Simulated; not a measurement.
## CaO (Lime, Fm-3m): optical mode 1 T1u, moving along [-110] against strain, fitted and tested on a withheld row

System: CaO (Lime, Fm-3m), 1 O and 1 Ca in the cell. From the study “CaO (Lime, Fm-3m) under uniaxial strain along [110]”.

Method: DFT LDA, scalar-relativistic, plane waves, PAW; PAW set soft_1. Settings shared by all rows: cutoff 420 eV, 8×8×8 k-mesh. These are harmonic frequencies at zero temperature: anharmonic shifts, linewidths and thermal expansion are left out. The PAW files were made for PBE; the program adapts parts of them to the functional of the run, but their partial waves stay those of PBE, an approximation that was not tested in this session. Only the zone centre was solved, so an instability at another wavevector cannot show here.

Without the LO-TO term; optical modes are counted from below at rest and tracked from member to member by their patterns, and modes that stay within 0.3 cm⁻¹ of each other stand once; labels, where given, are those at rest; the edges not held and the atoms are relaxed in each cell.

The table, with one value held back:

```tsv
strain (%)	optical mode 1 T1u, moving along [-110] (cm⁻¹)
-4	328.39
-3	319.38
-2	310.06
-1	300.51
0	290.66
1	280.58
2	270.23
3	?
4	248.77
```

Q: Choose a law, fit it, and give the withheld optical mode 1 T1u, moving along [-110] (strain = 3 %).

**Law.** A mode that keeps its pattern shifts smoothly with strain, linearly at first; a cubic holds the slope and its change. In symbols, ω = c0 + c1 x + c2 x² + c3 x³, x in %, with optical mode 1 T1u, moving along [-110] in cm⁻¹.

**Fit.** Least squares on 8 rows gives c0 = 290.67, c1 = -9.9634, c2 = -0.13046 and c3 = 6.5258e-4.

```tsv
strain (%)	computed	fit	computed − fit
-4	328.39	328.394	-0.004
-3	319.38	319.368	0.012
-2	310.06	310.070	-0.010
-1	300.51	300.502	0.008
0	290.66	290.670	-0.010
1	280.58	280.577	0.003
2	270.23	270.227	0.003
4	248.77	248.771	-0.001
```

At zero strain the mode shifts by -9.96 cm⁻¹, or -3.43 %, for each percent of strain.

**Prediction.** At strain = 3 % the law predicts 259.623 cm⁻¹. The computed value is 259.62 cm⁻¹, within one unit of its last digit of the prediction. The row lies between fitted rows, so this is an interpolation. The miss is of the size of the rounding of the printed values.

Wall times in the study that this comes from, which may hold more runs than are used here (LDA, CaO, 2 atoms, k-mesh 8×8×8, cutoff 420 eV), all on 4 threads of Intel Xeon at 2.50GHz (Skylake/Cascade Lake), shared host:

| run | runs | wall time |
| --- | --- | --- |
| cell relaxation | 10 | 3.1 to 24 s each |
| DFPT phonons | 9 | 17 to 25 s each |

[Logs are printed without paths, hosts, clocks, repeated set-up lines and the standing remarks that a program may print on its own settings, such as how far it seeks lower states.]

[Hosts, paths, dates, database ids (printed as entryN), source tags and the programs' standing remarks are cut or masked in the printed files.]
